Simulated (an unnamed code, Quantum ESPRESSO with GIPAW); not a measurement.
# 17O assignment in K2CO3

The values are calculated: DFT, PBEsol, plane-wave PAW (pslibrary 1.0.0 recipes), scalar-relativistic, GIPAW shieldings (Quantum ESPRESSO with GIPAW, a patched development version); field gradients by the unnamed code. Shieldings are without the macroscopic shape term, which is common to all sites.

```cif
data_structure
_symmetry_space_group_name_H-M 'P 1'
_symmetry_Int_Tables_number 1
_cell_length_a 5.7143
_cell_length_b 5.7143
_cell_length_c 7.0180
_cell_angle_alpha 93.371
_cell_angle_beta 93.371
_cell_angle_gamma 120.454
_cell_volume 196.15
loop_
_atom_site_label
_atom_site_type_symbol
_atom_site_fract_x
_atom_site_fract_y
_atom_site_fract_z
_atom_site_occupancy
K1 K 0.00000 0.00000 0.50000 1
K2 K 0.00000 0.00000 0.00000 1
K3 K 0.33495 0.66505 0.25000 1
K4 K 0.66505 0.33495 0.75000 1
O5 O 0.58238 0.78649 0.70658 1
O6 O 0.21351 0.41762 0.79342 1
O7 O 0.41762 0.21351 0.29342 1
O8 O 0.78649 0.58238 0.20658 1
O9 O 0.20204 0.79796 0.75000 1
O10 O 0.79796 0.20204 0.25000 1
C11 C 0.33272 0.66728 0.75000 1
C12 C 0.66728 0.33272 0.25000 1
```

The cell is an entry of the Crystallography Open Database; it need not be the form that is stable at ambient conditions. The coordinates shown are those after relaxation (atoms relaxed).

The O sites:

```
site  atom no.  atoms in cell  site symmetry  surroundings     bonds (Å)
O(1)         5              4              1  bound to CK5  1.30 to 3.31
O(2)         9              2              2  bound to CK4  1.30 to 2.86
```

The lines, in order of position:

```
line  σ_iso (ppm)  relative area  span (ppm)   skew  |C_Q| (MHz)   η_Q
   A         50.9              2       216.1  -0.05         7.12  0.96
   B         45.6              1       211.8  -0.03         7.13  0.96
```

Simulated spectrum: 17O fast MAS, 20 T (115.5 MHz), central transition to second order, lines broadened by 1.5 ppm; the axis counts ppm from the isotropic position of the most shielded site, as −Δσ; rigid lattice, with dipolar and J couplings and satellite transitions left out.

(offset (ppm), intensity): (14.1, 0.00), (11.4, 0.00), (8.6, 0.00), (5.9, 0.02), (3.3, 0.09), (0.6, 0.13), (-2.2, 0.28), (-4.7, 0.29), (-7.5, 0.31), (-10.2, 0.34), (-12.8, 0.36), (-15.5, 0.40), (-18.3, 0.44), (-21.0, 0.50), (-23.6, 0.59), (-26.3, 0.79), (-29.1, 0.82), (-31.6, 1.00), (-34.4, 0.70), (-37.1, 0.47), (-39.7, 0.29), (-42.4, 0.26), (-45.2, 0.24), (-47.9, 0.22), (-50.5, 0.21), (-53.2, 0.20), (-56.0, 0.19), (-58.5, 0.17), (-61.3, 0.12), (-64.0, 0.10), (-66.6, 0.01), (-69.3, 0.00), (-72.1, 0.00), (-74.6, 0.00)

Most prominent maxima (ppm: height): -31.6: 1.00.

**Question.** Which site gives which line?

A: A is O(1) (bound to CK5); B is O(2) (bound to CK4). The areas settle A and B, whose multiplicities are unique.

Wall times in the study that this comes from, which may hold more runs than are used here (PBEsol, K2CO3, 12 atoms, k-mesh 5×5×4), on shared hosts:

| program | run | cutoff | hardware | wall time |
| --- | --- | --- | --- | --- |
| unnamed code | SCF and fields at the nuclei | 420 eV | 8 threads of Arm Neoverse N1 | 4.3 s |

Each time is that of one step. Some steps read the files of earlier runs, which need not all be listed here.

[Banner, clock, file and message-heading lines were taken out of the pw.x and gipaw.x logs.]

[Logs are printed without paths, hosts, clocks, repeated set-up lines and the standing remarks that a program may print on its own settings, such as how far it seeks lower states.]

[Hosts, paths, dates, database ids (printed as entryN), source tags and the programs' standing remarks are cut or masked in the printed files.]

[This study's Quantum ESPRESSO runs used a patched development version (8.0dev).]
